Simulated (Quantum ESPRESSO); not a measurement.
# Magnetic state of LaCo2P2 from several starts

Wanted: the moments of LaCo2P2 and the energy of each order that was tried.

Main program and level: Quantum ESPRESSO 7.5; LDA; plane waves with GBRV 1.5 LDA potentials, no spin-orbit coupling.

The experiments to compare with:

“Co-existence of short- and long-range magnetic order in LaCo2P2” (2021, arxiv:2107.02560) quotes from earlier work for LaCo2P2, tetragonal ThCr2Si2-type (polycrystalline, earlier study): moment (ordered moment per Co, perpendicular to [001]) 0.44 ± 0.03 μB [Literature value from an earlier neutron study; in-plane direction not resolved by powder …].

Most raw output is cut from this account.

### Step 1. Set-up

The structure is tetragonal, space group I4/mmm (No. 139). Conventional cell: a = 3.800 Å, b = 3.800 Å, c = 11.014 Å, α = 90.00°, β = 90.00°, γ = 90.00°. La has 8 P at 3.15 Å and 8 Co at 3.35 Å nearest. Nearest to Co lie 4 P at 2.20 Å and 4 Co at 2.69 Å and 4 La at 3.35 Å. P has 4 Co at 2.20 Å and 4 La at 3.15 Å nearest. Farther neighbours are not listed.

The cell comes from Materials Project 2023-11-01, a database of computed structures, and need not be the stable phase.

### Step 2. Run 1, typed as ferro ++

The signs are those of the starting moments on the seeded atoms, the atoms that are given a moment.

Contents of pw.in:

```
&CONTROL
  calculation = 'scf'
  prefix = 'pwscf'
  outdir = './tmp'
  pseudo_dir = './pseudo'
  disk_io = 'nowf'
/
&SYSTEM
  ibrav = 0
  nat = 5
  ntyp = 3
  ecutwfc = 40
  ecutrho = 280
  nbnd = 39
  occupations = 'smearing'
  smearing = 'fd'
  degauss = 0.00734986
  nspin = 2
  starting_magnetization(1) = 0
  starting_magnetization(2) = 0.1176
  starting_magnetization(3) = 0
/
&ELECTRONS
  conv_thr = 1d-08
  electron_maxstep = 150
  mixing_beta = 0.3
/
ATOMIC_SPECIES
La    138.9055 la_lda_v1.uspp.F.UPF
Co     58.9332 co_lda_v1.2.uspp.F.UPF
P      30.9738 p_lda_v1.5.uspp.F.UPF
CELL_PARAMETERS angstrom
  -1.9001893235    1.9001893235    5.5070500327
   1.9001893235   -1.9001893235    5.5070500327
   1.9001893235    1.9001893235   -5.5070500327
ATOMIC_POSITIONS crystal
La      0.0000000000    0.0000000000    0.0000000000
Co      0.7500000000    0.2500000000    0.5000000000
Co      0.2500000000    0.7500000000    0.5000000000
P       0.3503490900    0.3503490900    0.0000000000
P       0.6496509100    0.6496509100    0.0000000000
K_POINTS automatic
10 10 10 0 0 0
```

On the command line:

```
$ OMP_NUM_THREADS=1 mpirun -n 4 pw.x -nk 4 -in pw.in > pw.out
```

Elapsed: 4.4 min, on 4 MPI ranks of Intel Xeon Platinum 8559C (Emerald Rapids), shared host; peak memory 0.94 GiB.

Spin moment in the atom's sphere by atom:

```
atom  spin moment in the atom's sphere (μB)
 La1                                  0.010
 Co2                                  0.343
 Co3                                  0.343
  P4                                  0.004
  P5                                  0.004
```

Numbers from this step:

```yaml
smearing_term_ts: 0.1466 eV
magnetization: 0.726 μB
absolute_magnetization: 0.78 μB
final_state: ferromagnetic
```

### Step 3. Start 2: antiferro +−

Changes to pw.in since step 2:

```diff
@@ -10,6 +10,6 @@
   nat = 5
-  ntyp = 3
+  ntyp = 4
   ecutwfc = 40
   ecutrho = 280
-  nbnd = 39
+  nbnd = 37
   occupations = 'smearing'
@@ -20,3 +20,4 @@
   starting_magnetization(2) = 0.1176
-  starting_magnetization(3) = 0
+  starting_magnetization(3) = -0.1176
+  starting_magnetization(4) = 0
 /
@@ -29,3 +30,4 @@
 La    138.9055 la_lda_v1.uspp.F.UPF
-Co     58.9332 co_lda_v1.2.uspp.F.UPF
+Co1    58.9332 co_lda_v1.2.uspp.F.UPF
+Co2    58.9332 co_lda_v1.2.uspp.F.UPF
 P      30.9738 p_lda_v1.5.uspp.F.UPF
@@ -37,4 +39,4 @@
 La      0.0000000000    0.0000000000    0.0000000000
-Co      0.7500000000    0.2500000000    0.5000000000
-Co      0.2500000000    0.7500000000    0.5000000000
+Co1     0.7500000000    0.2500000000    0.5000000000
+Co2     0.2500000000    0.7500000000    0.5000000000
 P       0.3503490900    0.3503490900    0.0000000000
```

It took 4.8 min on 4 MPI ranks; peak memory 1.2 GiB.

The spin moment in the atom's sphere vanishes on all atoms.

Numbers from this step:

| Quantity | Value |
| --- | --- |
| smearing term TS | 0.1720 eV |
| magnetization | 0 μB |
| absolute magnetization | 0 μB |
| final state | non-magnetic |

### Step 4. Start 3: antiferro q=(0,0,1/2) +−−+

The cell is doubled to 10 atoms to hold this order. The wavevector q is in fractions of the reciprocal vectors of the crystal's primitive cell, as the cells of these inputs are built from it; moments change sign between cells as cos(2π q·R).

Contents of pw.in:

```
&CONTROL
  calculation = 'scf'
  prefix = 'pwscf'
  outdir = './tmp'
  pseudo_dir = './pseudo'
  disk_io = 'nowf'
/
&SYSTEM
  ibrav = 0
  nat = 10
  ntyp = 4
  ecutwfc = 40
  ecutrho = 280
  nbnd = 70
  occupations = 'smearing'
  smearing = 'fd'
  degauss = 0.00734986
  nspin = 2
  starting_magnetization(1) = 0
  starting_magnetization(2) = 0.1176
  starting_magnetization(3) = -0.1176
  starting_magnetization(4) = 0
/
&ELECTRONS
  conv_thr = 2d-08
  electron_maxstep = 150
  mixing_beta = 0.3
/
ATOMIC_SPECIES
La    138.9055 la_lda_v1.uspp.F.UPF
Co1    58.9332 co_lda_v1.2.uspp.F.UPF
Co2    58.9332 co_lda_v1.2.uspp.F.UPF
P      30.9738 p_lda_v1.5.uspp.F.UPF
CELL_PARAMETERS angstrom
  -1.9001893235    1.9001893235    5.5070500327
   1.9001893235   -1.9001893235    5.5070500327
   3.8003786470    3.8003786470  -11.0141000654
ATOMIC_POSITIONS crystal
La      0.0000000000    0.0000000000    0.0000000000
La      0.0000000000    0.0000000000    0.5000000000
Co1     0.7500000000    0.2500000000    0.2500000000
Co2     0.7500000000    0.2500000000    0.7500000000
Co2     0.2500000000    0.7500000000    0.2500000000
Co1     0.2500000000    0.7500000000    0.7500000000
P       0.3503490900    0.3503490900    0.0000000000
P       0.3503490900    0.3503490900    0.5000000000
P       0.6496509100    0.6496509100    0.0000000000
P       0.6496509100    0.6496509100    0.5000000000
K_POINTS automatic
10 10 5 0 0 0
```

Wall time 27 min (4 MPI ranks); peak memory 2.3 GiB; 1.8 h of CPU time.

Spin moment in the atom's sphere by atom:

```
atom  spin moment in the atom's sphere (μB)
 La1                                 0.0000
 La2                                 0.0000
 Co3                                -0.0010
 Co4                                 0.0014
 Co5                                 0.0014
 Co6                                -0.0010
  P7                                 0.0000
  P8                                 0.0000
  P9                                 0.0000
 P10                                 0.0000
```

Read from the output:

```yaml
smearing_term_ts: 0.3439 eV
magnetization: 0 μB
absolute_magnetization: 0.005 μB
final_state: non-magnetic
```

### Step 5. Run 4, typed as no spin polarisation

Contents of pw.in:

```
&CONTROL
  calculation = 'scf'
  prefix = 'pwscf'
  outdir = './tmp'
  pseudo_dir = './pseudo'
  disk_io = 'nowf'
/
&SYSTEM
  ibrav = 0
  nat = 5
  ntyp = 3
  ecutwfc = 40
  ecutrho = 280
  nbnd = 37
  occupations = 'smearing'
  smearing = 'fd'
  degauss = 0.00734986
/
&ELECTRONS
  conv_thr = 1d-08
  electron_maxstep = 150
  mixing_beta = 0.3
/
ATOMIC_SPECIES
La    138.9055 la_lda_v1.uspp.F.UPF
Co     58.9332 co_lda_v1.2.uspp.F.UPF
P      30.9738 p_lda_v1.5.uspp.F.UPF
CELL_PARAMETERS angstrom
  -1.9001893235    1.9001893235    5.5070500327
   1.9001893235   -1.9001893235    5.5070500327
   1.9001893235    1.9001893235   -5.5070500327
ATOMIC_POSITIONS crystal
La      0.0000000000    0.0000000000    0.0000000000
Co      0.7500000000    0.2500000000    0.5000000000
Co      0.2500000000    0.7500000000    0.5000000000
P       0.3503490900    0.3503490900    0.0000000000
P       0.6496509100    0.6496509100    0.0000000000
K_POINTS automatic
10 10 10 0 0 0
```

The job ended after 1.9 min (4 MPI ranks; peak memory 0.95 GiB; 7.4 min of CPU time).

Read from the output:

- smearing term TS: 0.1720 eV
- final state: non-magnetic (no spin polarisation)

### Step 6. Energies of the orders

An order is kept where moments of 0.15 μB or more survive with the typed signs; meshes match where a doubled cell samples the same k points as the first cell.

Orders:

```
                     start    final state  typed order kept  energy over the lowest (meV a seeded atom)  largest site moment (μB)  net moment (μB a cell of the first run)  mesh matched  CPU time (s)
                  ferro ++  ferromagnetic               yes                                           0                    0.3432                                   0.7262           yes          1064
              antiferro +-   non-magnetic                no                                       2.005                         0                                        0           yes          1144
antiferro q=(0,0,1/2) +--+   non-magnetic                no                                       2.005                  0.001412                                        0           yes          6446
      no spin polarisation   non-magnetic                 -                                       2.005                         0                                        0           yes         445.1
```

### Step 7. Results

```
lowest state found    : ferromagnetic (from ferro ++)
largest site moment   : 0.343 μB
state without moments : 2.00 meV a seeded atom higher
```

What this shows: At this level spin polarisation gains little. 2 starts lost their moments. This is the lowest of 4 collinear or spinless starts, no proof of the ground state. A computed site moment is spin alone and hangs on the region that is counted: the program's spheres do not touch and miss the tail of the moment. Measured moments hold any orbital part as well, and belong to the order of the sample, which need not be the order of this run. Energies are free energies at an electronic temperature of 1160 K, which lowers moments and differences where the moments are itinerant.

Comparison with the measured values:

| quantity | measured | in the sphere |
| --- | --- | --- |
| moment (Co) (μB) | 0.44 | 0.34 (-22.0 %) |

Measured values from arxiv:2107.02560 (2021).

Verdict: The moment is off by -22.0 %. No cell relaxation is part of this session.

[Logs and program files are shortened in this print: banners, set-up blocks, solver, clock and traceback lines can be left out without a mark of their own.]

[Logs are printed without paths, hosts, clocks, repeated set-up lines and the standing remarks that a program may print on its own settings, such as how far it seeks lower states.]

[Hosts, paths, dates, database ids (printed as entryN), source tags and the programs' standing remarks are cut or masked in the printed files.]

[Where a cell is said to come from a database of computed structures, the database is the Materials Project.]
